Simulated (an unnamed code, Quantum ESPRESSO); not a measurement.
# CdF2 (Fm-3m): potentials for phonons, part 2 of 4

Wanted: the same phonon run on CdF2 (Fm-3m) at several levels.

Quantum ESPRESSO 7.5; DFT LDA, scalar-relativistic, plane waves, GBRV ultrasoft pseudopotentials.

So far. Step 2 (A first look): A gap of 2.8 eV opens on this mesh, so the crystal is taken as an insulator; the start stands at -5.1 GPa. Step 4 (Ground state): The cell stands at 0.073 GPa, close enough for phonons. The relaxed cell has a = 5.307 Å (conventional setting).

## Step 5: Linear response at Γ

At q = 0 one unit cell holds all displacements; symmetry groups them into irreducible representations that are solved one by one. The response to a field gives ε∞ and the Born charges, which polar modes need.

Input file ph.in:

```
phonons
&inputph
   prefix = 'x'
   outdir = './tmp'
   fildyn = 'g.dyn'
   tr2_ph = 1.0d-18
   epsil = .true.
/
0.000000000 0.000000000 0.000000000
```

Started as:

```console
> OMP_NUM_THREADS=1 mpirun -n 4 ph.x -nk 4 -in ph.in > ph.out
```

Output:

```text
[banners, grids, parts of the stress and lines that vanish by symmetry left out]
[banner, memory and clock lines left out]
Program PHONON v.7.5

     ./tmp/x.save/

     IMPORTANT: XC functional enforced from input :
     Exchange-correlation= PZ
                           (   1   1   0   0   0   0   0)
     Any further DFT definition will be discarded
     Please, verify this is what you really want

     G-vector sticks info

     negative rho (up, down):  2.076E-02 0.000E+00
     Reading collected, re-writing distributed wavefunctions in ./tmp/

     Number and degeneracy of irreps per q-point
       N         xq(1)         xq(2)         xq(3)   N irreps
       1   0.000000000   0.000000000   0.000000000       3
        3   3   3

     Calculation of q =    0.0000000   0.0000000   0.0000000

     phonons

     bravais-lattice index     =            0
     lattice parameter (alat)  =       7.0921  a.u.
     unit-cell volume          =     252.2355 (a.u.)^3
     number of atoms/cell      =            3
     number of atomic types    =            2
     kinetic-energy cut-off    =      45.0000  Ry
     charge density cut-off    =     270.0000  Ry
     convergence threshold     =      1.0E-18
     beta                      =       0.7000
     number of iterations used =            4
     Exchange-correlation= PZ
                           (   1   1   0   0   0   0   0)

     celldm(1)=    7.09208  celldm(2)=    0.00000  celldm(3)=    0.00000
     celldm(4)=    0.00000  celldm(5)=    0.00000  celldm(6)=    0.00000

     crystal axes: (cart. coord. in units of alat)
               a(1) = ( -0.7071  0.0000  0.7071 )
               a(2) = (  0.0000  0.7071  0.7071 )
               a(3) = ( -0.7071  0.7071  0.0000 )

     reciprocal axes: (cart. coord. in units 2 pi/alat)
               b(1) = ( -0.7071 -0.7071  0.7071 )
               b(2) = (  0.7071  0.7071  0.7071 )
               b(3) = ( -0.7071  0.7071 -0.7071 )

     Atoms inside the unit cell:

     Cartesian axes

     site n.  atom      mass           positions (alat units)
        1  Cd    112.4140   tau(    1) = (    0.00000    0.00000    0.00000  )
        2  F      18.9984   tau(    2) = (   -1.06066    1.06066    1.06066  )
        3  F      18.9984   tau(    3) = (   -0.35355    0.35355    0.35355  )

     Computing dynamical matrix for
                    q = (   0.0000000   0.0000000   0.0000000 )

     49 Sym.Ops. (with q -> -q+G )

     G cutoff =  343.9945  (  18883 G-vectors)     FFT grid: ( 40, 40, 40)
     G cutoff =  229.3297  (  10177 G-vectors)  smooth grid: ( 32, 32, 32)
     number of k points=    29
                       cart. coord. in units 2pi/alat
        k(    1) = (   0.0000000   0.0000000   0.0000000), wk =   0.0039062
        k(    2) = (  -0.0883883   0.0883883  -0.0883883), wk =   0.0312500
        k(    3) = (  -0.1767767   0.1767767  -0.1767767), wk =   0.0312500
        [... further k-points left out ...]

     PseudoPot. # 1 for Cd read from file:
     ./pseudo/Cd.upf
     Pseudo is Ultrasoft + core correction, Zval = 12.0
     Using radial grid of  889 points,  6 beta functions with:
                l(1) =   0
                l(2) =   0
                l(3) =   1
                l(4) =   1
                l(5) =   2
                l(6) =   2
     Q(r) pseudized with  6 coefficients,  rinner =    1.000   1.000   1.000
                                                       1.000   1.000

     PseudoPot. # 2 for F  read from file:
     ./pseudo/F.upf
     Pseudo is Ultrasoft, Zval =  7.0
     Using radial grid of  799 points,  4 beta functions with:
                l(1) =   0
                l(2) =   0
                l(3) =   1
                l(4) =   1
     Q(r) pseudized with  8 coefficients,  rinner =    0.950   0.950   0.950

     Mode symmetry, O_h (m-3m)  point group:

     Electric field:
     Dielectric constant
     Born effective charges as d Force / d E

     Atomic displacements:
     There are    3 irreducible representations

     Representation     1      3 modes -  To be done

     Representation     2      3 modes -  To be done

     Representation     3      3 modes -  To be done

     Alpha used in Ewald sum =   2.6000

     negative rho (up, down):  2.076E-02 0.000E+00

     Electric Fields Calculation

      thresh= 1.000E-02 alpha_mix =  0.700 |ddv_scf|^2 =  2.855E-08

      thresh= 1.690E-05 alpha_mix =  0.700 |ddv_scf|^2 =  1.672E-09

      thresh= 4.088E-06 alpha_mix =  0.700 |ddv_scf|^2 =  4.015E-11

      thresh= 6.336E-07 alpha_mix =  0.700 |ddv_scf|^2 =  4.319E-13

      thresh= 6.572E-08 alpha_mix =  0.700 |ddv_scf|^2 =  5.452E-15

      thresh= 7.384E-09 alpha_mix =  0.700 |ddv_scf|^2 =  2.394E-17

      thresh= 4.893E-10 alpha_mix =  0.700 |ddv_scf|^2 =  6.033E-19

     End of electric fields calculation

          Dielectric constant in cartesian axis

          (       2.927309427      -0.000000000       0.000000000 )
          (      -0.000000000       2.927309427      -0.000000000 )
          (       0.000000000      -0.000000000       2.927309427 )

          Effective charges (d Force / dE) in cartesian axis without acoustic sum rule applied (asr)

           atom    1  Cd    Mean Z*:        2.44857
      Ex  (        2.44857        0.00000        0.00000 )
      Ey  (        0.00000        2.44857        0.00000 )
      Ez  (        0.00000        0.00000        2.44857 )
           atom    2  F     Mean Z*:       -1.22381
      Ex  (       -1.22381        0.00000       -0.00000 )
      Ey  (        0.00000       -1.22381       -0.00000 )
      Ez  (       -0.00000       -0.00000       -1.22381 )
           atom    3  F     Mean Z*:       -1.22381
      Ex  (       -1.22381        0.00000        0.00000 )
      Ey  (        0.00000       -1.22381       -0.00000 )
      Ez  (        0.00000       -0.00000       -1.22381 )

          Effective charges Sum: Mean:        0.00094
              0.00094        0.00000        0.00000
              0.00000        0.00094       -0.00000
              0.00000       -0.00000        0.00094

          Effective charges (d Force / dE) in cartesian axis with asr applied:
           atom    1  Cd    Mean Z*:        2.44825
      E*x (        2.44825       -0.00000       -0.00000 )
      E*y (       -0.00000        2.44825        0.00000 )
      E*z (       -0.00000        0.00000        2.44825 )
           atom    2  F     Mean Z*:       -1.22413
      E*x (       -1.22413        0.00000       -0.00000 )
      E*y (        0.00000       -1.22413       -0.00000 )
      E*z (       -0.00000       -0.00000       -1.22413 )
           atom    3  F     Mean Z*:       -1.22413
      E*x (       -1.22413        0.00000        0.00000 )
      E*y (        0.00000       -1.22413       -0.00000 )
      E*z (        0.00000        0.00000       -1.22413 )

     Representation #   1 modes #   1   2   3

     Self-consistent Calculation

      thresh= 1.000E-02 alpha_mix =  0.700 |ddv_scf|^2 =  1.253E-06

      thresh= 1.119E-04 alpha_mix =  0.700 |ddv_scf|^2 =  3.636E-09

      thresh= 6.030E-06 alpha_mix =  0.700 |ddv_scf|^2 =  2.204E-11

      thresh= 4.695E-07 alpha_mix =  0.700 |ddv_scf|^2 =  7.817E-14

      thresh= 2.796E-08 alpha_mix =  0.700 |ddv_scf|^2 =  1.674E-16

      thresh= 1.294E-09 alpha_mix =  0.700 |ddv_scf|^2 =  5.639E-18

      thresh= 2.375E-10 alpha_mix =  0.700 |ddv_scf|^2 =  1.034E-20

     End of self-consistent calculation

     Convergence has been achieved

     Representation #   2 modes #   4   5   6

     Self-consistent Calculation

[...]
End of self-consistent calculation

     Convergence has been achieved

     Representation #   3 modes #   7   8   9

     Self-consistent Calculation

      thresh= 1.000E-02 alpha_mix =  0.700 |ddv_scf|^2 =  1.717E-06

      thresh= 1.310E-04 alpha_mix =  0.700 |ddv_scf|^2 =  1.450E-07

      thresh= 3.808E-05 alpha_mix =  0.700 |ddv_scf|^2 =  6.968E-11

      thresh= 8.347E-07 alpha_mix =  0.700 |ddv_scf|^2 =  1.852E-12

      thresh= 1.361E-07 alpha_mix =  0.700 |ddv_scf|^2 =  3.401E-15

      thresh= 5.832E-09 alpha_mix =  0.700 |ddv_scf|^2 =  7.082E-17

      thresh= 8.415E-10 alpha_mix =  0.700 |ddv_scf|^2 =  1.784E-19

     End of self-consistent calculation

     Convergence has been achieved

     Number of q in the star =    1
     List of q in the star:
          1   0.000000000   0.000000000   0.000000000

          Dielectric constant in cartesian axis

          (       2.927309427      -0.000000000       0.000000000 )
          (      -0.000000000       2.927309427      -0.000000000 )
          (       0.000000000      -0.000000000       2.927309427 )

          Effective charges (d Force / dE) in cartesian axis without acoustic sum rule applied (asr)

           atom    1  Cd    Mean Z*:        2.44857
      Ex  (        2.44857        0.00000        0.00000 )
      Ey  (        0.00000        2.44857        0.00000 )
      Ez  (        0.00000        0.00000        2.44857 )
           atom    2  F     Mean Z*:       -1.22381
      Ex  (       -1.22381        0.00000       -0.00000 )
      Ey  (        0.00000       -1.22381       -0.00000 )
      Ez  (       -0.00000       -0.00000       -1.22381 )
           atom    3  F     Mean Z*:       -1.22381
      Ex  (       -1.22381        0.00000        0.00000 )
      Ey  (        0.00000       -1.22381       -0.00000 )
      Ez  (        0.00000       -0.00000       -1.22381 )

          Effective charges Sum: Mean:        0.00094
              0.00094        0.00000        0.00000
              0.00000        0.00094       -0.00000
              0.00000       -0.00000        0.00094

          Effective charges (d Force / dE) in cartesian axis with asr applied:
           atom    1  Cd    Mean Z*:        2.44825
      E*x (        2.44825       -0.00000       -0.00000 )
      E*y (       -0.00000        2.44825        0.00000 )
      E*z (       -0.00000        0.00000        2.44825 )
           atom    2  F     Mean Z*:       -1.22413
      E*x (       -1.22413        0.00000       -0.00000 )
      E*y (        0.00000       -1.22413       -0.00000 )
      E*z (       -0.00000       -0.00000       -1.22413 )
           atom    3  F     Mean Z*:       -1.22413
      E*x (       -1.22413        0.00000        0.00000 )
      E*y (        0.00000       -1.22413       -0.00000 )
      E*z (        0.00000        0.00000       -1.22413 )

     Diagonalizing the dynamical matrix

     q = (    0.000000000   0.000000000   0.000000000 )

 **************************************************************************
     freq (    1) =      -0.274487 [THz] =      -9.155886 [cm-1]
     freq (    2) =      -0.274487 [THz] =      -9.155886 [cm-1]
     freq (    3) =      -0.274487 [THz] =      -9.155886 [cm-1]
     freq (    4) =       7.178663 [THz] =     239.454431 [cm-1]
     freq (    5) =       7.178663 [THz] =     239.454431 [cm-1]
     freq (    6) =       7.178663 [THz] =     239.454431 [cm-1]
     freq (    7) =       9.531844 [THz] =     317.948106 [cm-1]
     freq (    8) =       9.531844 [THz] =     317.948106 [cm-1]
     freq (    9) =       9.531844 [THz] =     317.948106 [cm-1]
 **************************************************************************

     Mode symmetry, O_h (m-3m)  point group:

     freq (   1-   3) =         -9.2  [cm-1]   --> T_1u G_15  G_4- I
     freq (   4-   6) =        239.5  [cm-1]   --> T_1u G_15  G_4- I
     freq (   7-   9) =        317.9  [cm-1]   --> T_2g G_25' G_5+ R
```

Read from the output:

```yaml
miss_of_the_charge_sum_rule: 9.50e-4 e
largest_acoustic_frequency_at_the_zone_centre_before_the_sum_rule: -9.16 cm⁻¹
highest_optical_zone_centre_mode_no_lo_to_term: 317.9 cm⁻¹
lowest_optical_zone_centre_mode: 239.4 cm⁻¹
mean_high_frequency_dielectric_constant: 2.927
largest_born_charge_in_size_third_of_the_trace: 2.449 e
```

Optical modes; normalised displacements of the dynamical-matrix file. The modes at Γ (shares of kinetic energy by element, %):

| mode | frequency (cm⁻¹) | symmetry | Cd % | F % |
| --- | --- | --- | --- | --- |
| 1 | 239.5 | T1u | 25 | 75 |
| 2 | 239.5 | T1u | 25 | 75 |
| 3 | 239.5 | T1u | 25 | 75 |
| 4 | 317.9 | T2g | 0 | 100 |
| 5 | 317.9 | T2g | 0 | 100 |
| 6 | 317.9 | T2g | 0 | 100 |

Displacements in mode 3 (239.5 cm⁻¹), the largest set to 1:
```
Cd1  0.10 -0.01  0.34
F2  -0.29  0.03 -1.00
F3  -0.29  0.03 -1.00
```

Displacements in mode 6 (317.9 cm⁻¹), the largest set to 1:
```
Cd1  0.00  0.00  0.00
F2  -0.68 -1.00  0.00
F3   0.68  1.00  0.00
```

Born charge (rows field, columns displacement), before the sum rule (e), principal values of the symmetric part by kind of site:

| atom | atoms with these values | low | middle | high | mean |
| --- | --- | --- | --- | --- | --- |
| Cd1 | 1 | 2.45 | 2.45 | 2.45 | 2.45 |
| F2 | 2 | -1.22 | -1.22 | -1.22 | -1.22 |

In full for Cd1:

```
2.45 0.00 0.00
0.00 2.45 0.00
0.00 0.00 2.45
```

High-frequency dielectric tensor:

```
2.93 0.00 0.00
0.00 2.93 0.00
0.00 0.00 2.93
```

The acoustic modes at Γ come out as far as 9.2 cm⁻¹ from zero, where they should vanish, a small numerical error; the Born charges miss their sum rule by 9.5e-4 e, which is good.

## Step 6: Modes with the sum rule

A rigid shift of the crystal must cost nothing, but grids and finite bases break this; the acoustic sum rule is imposed before the matrix is diagonalised again. With Born charges the intensities follow, and the static dielectric tensor.

Input file dynmat.in:

```
&input
   fildyn = 'g.dyn'
   asr = 'simple'
   lperm = .true.
/
```

Started as:

```console
> dynmat.x -in dynmat.in > dynmat.out
```

Output:

```text
[banner, memory and clock lines left out]
Program DYNMAT v.7.5

     Reading Dynamical Matrix from file g.dyn
     ...Force constants read
     ...epsilon and Z* read
     A direction for q was not specified:TO-LO splitting will be absent

     Polarizability (A^3 units)
     multiply by 0.608852 for Clausius-Mossotti correction
         5.732594   -0.000000    0.000000
        -0.000000    5.732594   -0.000000
         0.000000   -0.000000    5.732594

     IR activities are in (D/A)^2/amu units

# mode   [cm-1]    [THz]      IR
    1     -0.00   -0.0000    0.0000
    2     -0.00   -0.0000    0.0000
    3      0.00    0.0000    0.0000
    4    239.77    7.1880    4.8696
    5    239.77    7.1880    4.8696
    6    239.77    7.1880    4.8696
    7    318.24    9.5405    0.0000
    8    318.24    9.5405    0.0000
    9    318.24    9.5405    0.0000

Electronic dielectric permittivity tensor (relative, adimensional)
         2.927309   -0.000000    0.000000
        -0.000000    2.927309   -0.000000
         0.000000   -0.000000    2.927309

 ... with zone-center polar mode contributions
         7.760761   -0.000000    0.000000
        -0.000000    7.760761    0.000000
         0.000000    0.000000    7.760761

[end of the log left out, with the tail of the file of modes that dynmat.x writes under the same name]
```

Read from the output:

```yaml
highest_optical_zone_centre_mode_no_lo_to_term: 318.2 cm⁻¹
lowest_optical_zone_centre_mode: 239.8 cm⁻¹
mean_static_dielectric_constant: 7.761
```

Zone-centre frequencies as printed; negative means imaginary. Modes:

| mode | frequency (cm⁻¹) |
| --- | --- |
| 1 | 0 |
| 2 | 0 |
| 3 | 0 |
| 4 | 239.8 |
| 5 | 239.8 |
| 6 | 239.8 |
| 7 | 318.2 |
| 8 | 318.2 |
| 9 | 318.2 |

Degenerate modes summed, no LO-TO term. Infrared lines, with heights relative to the strongest:

| position (cm⁻¹) | lines merged | label | IR intensity, relative |
| --- | --- | --- | --- |
| 240 | 3 | T1u | 100 |
| 318 | 3 | T2g | 0.0 |

Static dielectric tensor (ions relaxed, fixed cell):

```
7.76 0.00 0.00
0.00 7.76 0.00
0.00 0.00 7.76
```

The rule also moves an optical mode by 0.3 cm⁻¹.

## Step 7: Modes along a direction of q (1 0 0)

A longitudinal polar mode sets up a macroscopic field that stiffens it; the term hangs on the direction from which q goes to zero.

Input file dynmat.in:

```
&input
   fildyn = 'g.dyn'
   asr = 'simple'
   q(1) = 1.0
   q(2) = 0.0
   q(3) = 0.0
/
```

Started as:

```console
> dynmat.x -in dynmat.in > dynmat.out
```

Output:

```text
[banner, memory and clock lines left out]
Program DYNMAT v.7.5

     Reading Dynamical Matrix from file g.dyn
     ...Force constants read
     ...epsilon and Z* read

     Polarizability (A^3 units)
     multiply by 0.608852 for Clausius-Mossotti correction
         5.732594   -0.000000    0.000000
        -0.000000    5.732594   -0.000000
         0.000000   -0.000000    5.732594

     IR activities are in (D/A)^2/amu units

# mode   [cm-1]    [THz]      IR
    1     -0.00   -0.0000    0.0000
    2     -0.00   -0.0000    0.0000
    3      0.00    0.0000    0.0000
    4    239.77    7.1880    4.8696
    5    239.77    7.1880    4.8696
    6    318.24    9.5405    0.0000
    7    318.24    9.5405    0.0000
    8    318.24    9.5405    0.0000
    9    390.40   11.7038    4.8696

[end of the log left out, with the tail of the file of modes that dynmat.x writes under the same name]
```

Numbers from this step:

```
highest mode moved by the LO-TO term : 390.4 cm⁻¹
```

Zone-centre frequencies as printed; negative means imaginary. Modes:

| mode | frequency (cm⁻¹) |
| --- | --- |
| 1 | 0 |
| 2 | 0 |
| 3 | 0 |
| 4 | 239.8 |
| 5 | 239.8 |
| 6 | 318.2 |
| 7 | 318.2 |
| 8 | 318.2 |
| 9 | 390.4 |

The field moves one mode, from 240 to 390 cm⁻¹; the others stay.

## Step 8: Relaxation, LDA, PseudoDojo stringent NC

Each level has its own equilibrium cell, and frequencies belong to that cell.

The potential files change with the level, under the same file names as before.

This step: DFT LDA, scalar-relativistic, plane waves, PseudoDojo stringent norm-conserving pseudopotentials (Quantum ESPRESSO 7.5).

Input file relax.in:

```
&control
   calculation = 'vc-relax'
   prefix = 'x'
   outdir = './tmp'
   pseudo_dir = './pseudo'
   tprnfor = .true.
   tstress = .true.
   forc_conv_thr = 2.0d-05
   etot_conv_thr = 1.0d-07
   nstep = 40
/
&system
   ibrav = 0
   nat = 3
   ntyp = 2
   ecutwfc = 94.0
   occupations = 'fixed'
   nbnd = 19
/
&electrons
   conv_thr = 1.0d-11
   mixing_beta = 0.7
   electron_maxstep = 100
/
&ions
/
&cell
   press_conv_thr = 0.1
/
ATOMIC_SPECIES
 Cd    112.4140  Cd.upf
 F      18.9984  F.upf
CELL_PARAMETERS angstrom
    -2.653749150    0.000000000    2.653749150
     0.000000000    2.653749150    2.653749150
    -2.653749150    2.653749150    0.000000000
ATOMIC_POSITIONS crystal
 Cd     0.000000000   0.000000000   0.000000000
 F      0.750000000   0.750000000   0.750000000
 F      0.250000000   0.250000000   0.250000000
K_POINTS automatic
 6 6 6 0 0 0
```

Started as:

```console
> OMP_NUM_THREADS=1 mpirun -n 4 pw.x -nk 4 -in relax.in > relax.out
```

Output:

```text
[banners, grids, parts of the stress and lines that vanish by symmetry left out]
[banner, memory and clock lines left out]
Program PWSCF v.7.5

[...]
kinetic-energy cutoff     =      94.0000  Ry
     charge density cutoff     =     376.0000  Ry
     scf convergence threshold =      1.0E-11
[...]
energy convergence thresh.=      1.0E-07
     force convergence thresh. =      2.0E-05
     press convergence thresh. =      1.0E-01
     Exchange-correlation= SLA  PW   NOGX NOGC
                           (   1   4   0   0   0   0   0)
[...]
48 Sym. Ops., with inversion, found
[...]
number of k points=    16
[...]
End of self-consistent calculation
[...]
highest occupied, lowest unoccupied level (ev):     6.7964    9.8017
!    total energy              =    -449.01550578 Ry
[...]
convergence has been achieved in  12 iterations
[...]
charge density cutoff     =     376.0000  Ry
     scf convergence threshold =      1.0E-13
[...]
press convergence thresh. =      1.0E-01
     Exchange-correlation= SLA  PW   NOGX NOGC
                           (   1   4   0   0   0   0   0)
[...]
48 Sym. Ops., with inversion, found
[...]
number of k points=    16
[...]
End of self-consistent calculation
[...]
highest occupied, lowest unoccupied level (ev):     6.9399    9.9772
!    total energy              =    -449.01552569 Ry
[...]
convergence has been achieved in  14 iterations
[...]
atom    1 type  1   force =     0.00000000    0.00000000    0.00000000
     atom    2 type  2   force =     0.00000000    0.00000000    0.00000000
     atom    3 type  2   force =     0.00000000    0.00000000   -0.00000000
     Total force =     0.000000     Total SCF correction =     0.000000
[...]
total   stress  (Ry/bohr**3)                   (kbar)     P=       -0.48
[...]
XML data file, charge density, pseudopotentials, collected wavefunctions
```

Step by step:

| step | energy less that of the first step (eV) | largest force (eV/Å) | pressure (GPa) | volume (Å³) |
| --- | --- | --- | --- | --- |
| 1 | 0.0000 | 0.0000 | -1.15 | 37.38 |
| 2 | -0.0010 | 0.0000 | -0.38 | 37.16 |
| 3 | -0.0012 | 0.0000 | 0.01 | 37.05 |
| 4 | -0.0012 | 0.0000 | 0.00 | 37.05 |
| 5 | -0.0003 | 0.0000 | -0.05 | 37.05 |

| conventional cell, symmetrised | before | after | change |
| --- | --- | --- | --- |
| a (Å) | 5.307 | 5.292 | -0.3 % |
| b (Å) | 5.307 | 5.292 | -0.3 % |
| c (Å) | 5.307 | 5.292 | -0.3 % |
| volume (Å³/atom) | 12.46 | 12.35 | -0.9 % |

The relaxed structure:

```
CELL_PARAMETERS angstrom
-2.64605 0.00000 2.64605
0.00000 2.64605 2.64605
-2.64605 2.64605 0.00000
ATOMIC_POSITIONS crystal
Cd 0.00000 0.00000 0.00000
F 0.75000 0.75000 0.75000
F 0.25000 0.25000 0.25000
```

This step gave:

| Property | Result |
| --- | --- |
| volume per atom | 12.35 Å³ |
| pressure | -0.04800 GPa |
| gap on the k-mesh | 3.037 eV |

The volume changes by -0.9 % from the cell with which this run began.

(Continued in part 3 of 4.)

[Host names and launcher messages were left out of these logs when they were recorded.]

[Logs are printed without paths, hosts, clocks, repeated set-up lines and the standing remarks that a program may print on its own settings, such as how far it seeks lower states.]

[Hosts, paths, dates, database ids (printed as entryN), source tags and the programs' standing remarks are cut or masked in the printed files.]
